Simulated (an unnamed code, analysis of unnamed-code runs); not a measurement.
# Charge state 0 of V_O (F centre) in SiO2 (P3_121), part 2 of 2

Aim: the structure, spin and electronic states of V_O (F centre) in SiO2 (P3_121) with charge 0. The model is a cell of 72 host atoms with 1 O taken out.

unnamed code; plane-wave PAW DFT, LDA; relaxation and single points of a defect supercell.

So far. Step 2 (Relaxing the atoms, LDA): Among the atoms that came to bonding distance: Si12–Si27 2.41 Å (from 3.04).

**3. Levels and charges at this geometry**

Level of this step: plane-wave PAW DFT, LDA; single point of a neutral defect supercell on the structure relaxed with LDA (unnamed code).

This run also reports how far each state near the gap is spread.

Contents of q0.point/input.yaml:

```yaml
crystal:
  checkpoint: "../q0.relax_smeared.run"
  host: checkpoint
basis:
  ecutwfc: 420
  xc_grid: 2
hamiltonian:
  xc: lda
kpoints:
  mp_grid: { grid: [1, 1, 1] }
scf:
  occupations: { method: fermi_dirac, width: 0.01 }
  max_iter: 80
output:
  forces: true
  eigenvalues: true
  charged_corrections:
    epsilon: [2.48, 2.48, 2.52]
    static_epsilon: [4.62, 4.62, 4.84]
    defect_position: [0.293665, 0.426878, 0.559606]
  eigenstates: { localisation: true }
  populations: true
  band_densities: [{ bands: [v1, v1] }, { bands: [c1, c1] }]
  write_density: true
  write_potential: true
  volumetric_format: npy
checkpoint:
  write: "../q0.point.run"
  compress: false
  write_wavefunctions: false
  write_every: 100000
```

Command:

```
dft run input.yaml --threads 4 --pin off --max-ram 7536MiB --backend cpu --events-out ev --progress --plain --runs-dir out
```

Numbers of over 12 decimals in the logs are rounded to 6 here.

The log of the run:

```text
[...]
crystal.checkpoint: the structure is that of <dir>, a `relax` run, at its step 9: its result, under lda at a charge of 0 e; 71 atoms read, 0 with a starting moment; no density is read with it (checkpoint.read); crystal.structure_sha256 for this input is
[...]
Crystal: 71 atoms, lattice volume = 881.028 Å³
Basis set: ecut = 420 eV, 17231 PW (Γ), exchange–correlation on 144×144×144 points (8 copies of the dense FFT grid, shifted against one another)
Bands: 260, of which v1, the nominal top of the filled ones, is band 189 counted from 1 (188 counted from 0)
Symmetry: 1 space group operations
[...]
k-points: 1
[...]
SCF iter   1: F=—  HF=-40787.676757 eV  |F-HF|=—  |Δ(HF+E_count)|=         —  Δρ=1.40e-2  dr2=1.55e0  ethr=1.77e-3  ⟨swp⟩=6.0  Hψ=1256  notcnv=0  defer=41
[...]
SCF iter   9: F=-40787.217486 eV  HF=-40787.217486 eV  |F-HF|=2.91e-10  |Δ(HF+E_count)|=   1.03e-8  Δρ=7.02e-7  dr2=5.45e-9  ethr=2.65e-11  ⟨swp⟩=8.0  Hψ=1485  notcnv=0
SCF 1 converged in 9 iterations: F = -40787.217486 eV  dr2 = 5.45e-9
[...]
SCF converged after 9 iterations
Free energy (F): -40787.217486 eV
[...]
Internal energy: -40787.217486 eV  (E = F + TS)
E sigma→0 (E₀):  -40787.217486 eV
Fermi energy:    5.584094 eV
[...]
--- Forces (eV/Å), atoms counted from 1 ---
  atom   1  Si    -0.00001238    -0.00033551    -0.00035968
  atom   2  Si    -0.00092165     0.00023824    -0.00134107
  [... 3 atoms left out ...]
  atom   6  O      0.00003816     0.00083543     0.00071138
  atom   7  O     -0.00019749     0.00023667     0.00053921
  [... 4 atoms left out ...]
  atom  12  Si    -0.00016295    -0.00101349     0.00072031
  atom  13  O     -0.00024205     0.00148291    -0.00004869
  [... 3 atoms left out ...]
  atom  17  O     -0.00016656    -0.00000396    -0.00071081
  [... 4 atoms left out ...]
  atom  22  O      0.00037983     0.00008750    -0.00030285
  [... 4 atoms left out ...]
  atom  27  Si     0.00016196     0.00004394    -0.00001355
  [... 1 atom left out ...]
  atom  29  Si     0.00033779    -0.00005895    -0.00111387
  atom  30  O      0.00043104    -0.00012650    -0.00001451
  atom  31  O      0.00016804    -0.00126613    -0.00089981
  [... 40 atoms left out ...]
  max |Σ_I F_I| component: 4.62e-6 eV/Å
--- Band table (eV) ---
[...]
--- Löwdin populations: 71 sites ---
  site symbol       q [e]
     0     Si      2.2492
     1     Si      2.2522
  [... 3 atoms left out ...]
     5      O      6.7570
     6      O      6.7582
  [... 4 atoms left out ...]
    11     Si      2.6622
    12      O      6.7616
  [... 3 atoms left out ...]
    16      O      6.7600
  [... 4 atoms left out ...]
    21      O      6.7664
  [... 4 atoms left out ...]
    26     Si      2.6406
  [... 1 atom left out ...]
    28     Si      2.2525
    29      O      6.7605
    30      O      6.7544
  [... 40 atoms left out ...]
  spilling = 0.013863 (of n_electrons = 378.000000)
--- Band densities, each state counted as filled ---
  window                                       electrons  max residual (eV)  cut levels
  bands: [v1, v1]                               2.000000             3.2e-9           0
  bands: [c1, c1]                               2.000000             2.3e-4           0
```

Elapsed: 7.8 s, on 4 threads of Arm Neoverse V2, shared host; peak memory 0.88 GiB.

From eigenstates.tsv, first k-point; energies on the run's zero. The participation number counts the atoms that a state is spread over, of 71; bands count from 0.

```csv
spin,band,energy (eV),occupation,participation,largest share on,share
both,183,2.240,2.00,25.7,O7,0.07
both,184,2.265,2.00,23.2,O59,0.09
both,185,2.331,2.00,36.6,O69,0.05
both,186,2.356,2.00,28.6,O21,0.06
both,187,2.379,2.00,30.1,O23,0.08
both,188,2.861,2.00,8.5,Si12,0.20
both,189,8.307,0.00,66.3,O26,0.02
both,190,9.144,0.00,8.5,Si27,0.22
both,191,9.196,0.00,8.9,Si27,0.21
both,192,9.924,0.00,14.7,Si12,0.16
both,193,10.207,0.00,54.2,O53,0.04
```

Under LDA at the zone centre alone, the highest filled state is spread over 9 of 71 atoms, and the lowest empty one, 5.45 eV above it, is spread over 66 of 71 atoms.

Löwdin populations of the atoms near the centre, and their excess over far atoms of the same element, which can also hold differences between inequivalent host sites (the log counts sites from 0):

```csv
atom,distance from the centre (Å),electrons,excess
Si27,1.24,2.641,0.392
Si12,1.43,2.662,0.413
O30,2.09,6.761,-0.005
O6,2.42,6.757,-0.008
O31,2.44,6.754,-0.011
O7,2.45,6.758,-0.007
O17,2.55,6.760,-0.005
O13,2.70,6.762,-0.003
```

Smooth density of the highest filled band in the bc plane at fractional x = 0.294, through the centre, with atoms of Si and O within 0.45 Å of it.

Ten steps, logarithmic in the rise over the least value, from '_' (0.00 Å⁻³) to '@' (0.29 Å⁻³), each cell a mean:
```
______________________________________________________
______________________________________________________
______________________________________________________
__________________________........____________________
__________________________..::::::..__________________
__________________________..........__________________
________________..::::::__....________________________
______..::--..__--++****==::..______....______________
__..__..++++--::++##%%@@%%++::....__::::..____________
......__==++----##@@@@@@@@##--::++--::--::..__..::..__
......__..::..--##@@@@@@%%**--::++++..::::..____::::__
____________..::==##%%%%**++::..----..________________
______________..::==++++==::..____..__________________
____________________..::....__________________________
______________________________________________________
__....________________________________________________
__----..______________________________________________
__....________________________________________________
______________________________________________________
______________________________________________________
______________________________________________________
________________________________________________....__
______________________....________________________..__
______________________________________________________
```
Columns run along b (9.7 Å), rows up along c (10.7 Å). Atoms in or near the plane, at fractional coordinates: Si at (0.26, 0.00), O at (0.43, 0.06), Si at (0.28, 0.52), Si at (0.76, 0.00), O at (0.93, 0.06), Si at (0.47, 0.65), Si at (0.76, 0.49), O at (0.90, 0.57).

Smooth density of the lowest empty band in the bc plane at fractional x = 0.294, through the centre, with atoms of Si and O within 0.45 Å of it.

Ten steps, logarithmic in the rise over the least value, from '0' (0.01 × 1e-2 Å⁻³) to '9' (2.98 × 1e-2 Å⁻³), each cell a mean:
```
445555445542234454443466423
445544445654444554333566554
444444444555444444433455554
112444444444332344444455542
342345444433200134555555430
342344443322001124555555541
112344332100001234445555554
333222210122112333344444454
332110002456423311113321322
121110015676511114411216873
122112214665301113301216873
334444322342012322222222321
444444432101234445543455433
445544333333344555554555554
434444333344444455544455554
111344444444321234544445543
354134544444202313455555541
365134555554313413455555552
322234455555531234444555665
555432345555554553223455566
565310244322235642212442233
255311244258734542213434896
144322454279852442234535997
144444434336522444444443564
```
Columns run along b (9.7 Å), rows up along c (10.7 Å). Atoms in or near the plane, at fractional coordinates: Si at (0.26, 0.00), O at (0.43, 0.06), Si at (0.28, 0.52), Si at (0.76, 0.00), O at (0.93, 0.06), Si at (0.47, 0.65), Si at (0.76, 0.49), O at (0.90, 0.57).

Valence density in the bc plane at fractional x = 0.294, through the centre, with atoms of Si and O within 0.45 Å of it. It is the smooth field of the valence electrons, not physical close to the nuclei.

Values in e/Å³, 13 rows by 16 columns, each cell a mean:
```
0.1 0.0 0.1 0.3 0.3 0.2 0.3 0.2 0.1 0.0 0.1 0.4 0.3 0.2 0.2 0.2
0.2 0.1 0.1 0.1 0.2 0.1 0.0 0.1 0.1 0.1 0.1 0.2 0.2 0.1 0.0 0.1
1.4 0.7 0.1 0.0 0.0 0.0 0.1 0.4 0.7 0.3 0.1 0.0 0.0 0.0 0.1 0.4
1.0 0.6 0.2 0.1 0.0 0.0 0.1 0.6 1.0 0.4 0.1 0.0 0.0 0.0 0.1 0.4
0.3 0.4 0.8 0.6 0.2 0.2 0.3 0.3 0.3 0.5 0.6 0.2 0.1 0.3 1.2 0.9
0.3 0.2 0.7 0.7 0.3 0.4 0.5 0.3 0.3 0.9 1.6 0.7 0.3 1.5 5.5 2.7
0.1 0.0 0.1 0.3 0.3 0.3 0.2 0.1 0.1 0.2 0.4 0.3 0.2 0.5 0.9 0.4
0.1 0.1 0.1 0.2 0.3 0.2 0.1 0.0 0.0 0.0 0.1 0.2 0.3 0.2 0.1 0.0
0.9 0.8 0.2 0.1 0.1 0.0 0.0 0.2 0.5 0.4 0.1 0.1 0.1 0.0 0.0 0.2
1.8 1.6 0.2 0.0 0.0 0.0 0.1 0.4 1.4 0.9 0.2 0.0 0.0 0.0 0.0 0.3
0.4 0.4 0.3 0.2 0.1 0.0 0.1 0.3 0.5 0.4 0.3 0.2 0.1 0.1 0.2 0.3
0.5 0.3 0.6 0.6 0.2 0.4 2.3 2.5 0.6 0.3 0.7 0.7 0.3 0.5 2.6 2.7
0.4 0.1 0.2 0.4 0.2 0.8 3.5 3.4 0.5 0.1 0.3 0.4 0.2 0.8 3.3 3.1
```
Columns run along b (9.7 Å), rows up along c (10.7 Å). Atoms in or near the plane, at fractional coordinates: Si at (0.26, 0.00), O at (0.43, 0.06), Si at (0.28, 0.52), Si at (0.76, 0.00), O at (0.93, 0.06), Si at (0.47, 0.65), Si at (0.76, 0.49), O at (0.90, 0.57).

From the caveats of place-levels on the LDA run of this state at the zone centre alone, each cut to its opening words:

- charge 0: its only k-point is the zone centre, where a defect's energies can be off by tenths of an eV or more
- charge 0: its displacements don't fall off away from the defect: farther atoms stand 0.056 Å off the host's places

**4. Summary of results**

| Property | Result |
| --- | --- |
| charge | 0 |
| total moment | none, the run has no spin polarisation |
| energy gained in the first finished relaxation of this state as set up | 3.78 eV, from the randomly displaced start |
| largest displacement from the ideal sites | 0.58 Å |
| atoms nearest to the centre | Si 1.24, Si 1.43, O 2.09, O 2.42, O 2.44, O 2.45 Å |
| highest filled state at the first k-point | spread over 9 of 71 atoms |
| lowest empty state at the first k-point | 5.45 eV above it, spread over 66 of 71 atoms |

In words: At charge 0 the cell relaxes by 3.78 eV from its start (a figure that depends in part on that start) in its first finished relaxation; after the last one (LDA) atoms stand up to 0.58 Å from the ideal sites; at the first k-point the highest filled state is spread over 9 of 71 atoms and the lowest empty one lies 5.45 eV above it. place-levels (LDA) holds charge 0 at 0 μB. The energy fell by 3.776 eV from the randomly displaced start; against the sites as typed, O30 ends farthest off, by 0.58 Å, once the mean shift is taken out. Limits: sampling at the zone centre alone can move energies of charged and open-shell states by tenths of an eV or more in cells of this size; LDA makes the gap too small and tends to spread out bound carriers.

[Logs are printed without paths, hosts, clocks, repeated set-up lines and the standing remarks that a program may print on its own settings, such as how far it seeks lower states.]

[Hosts, paths, dates, database ids (printed as entryN), source tags and the programs' standing remarks are cut or masked in the printed files.]

[A defect's name tells the site on which it was built; relaxed atoms can leave that site.]

[For some hosts the program warned that the k-mesh of the response run may be too coarse for force constants and the static dielectric constant; such warnings are not shown here.]
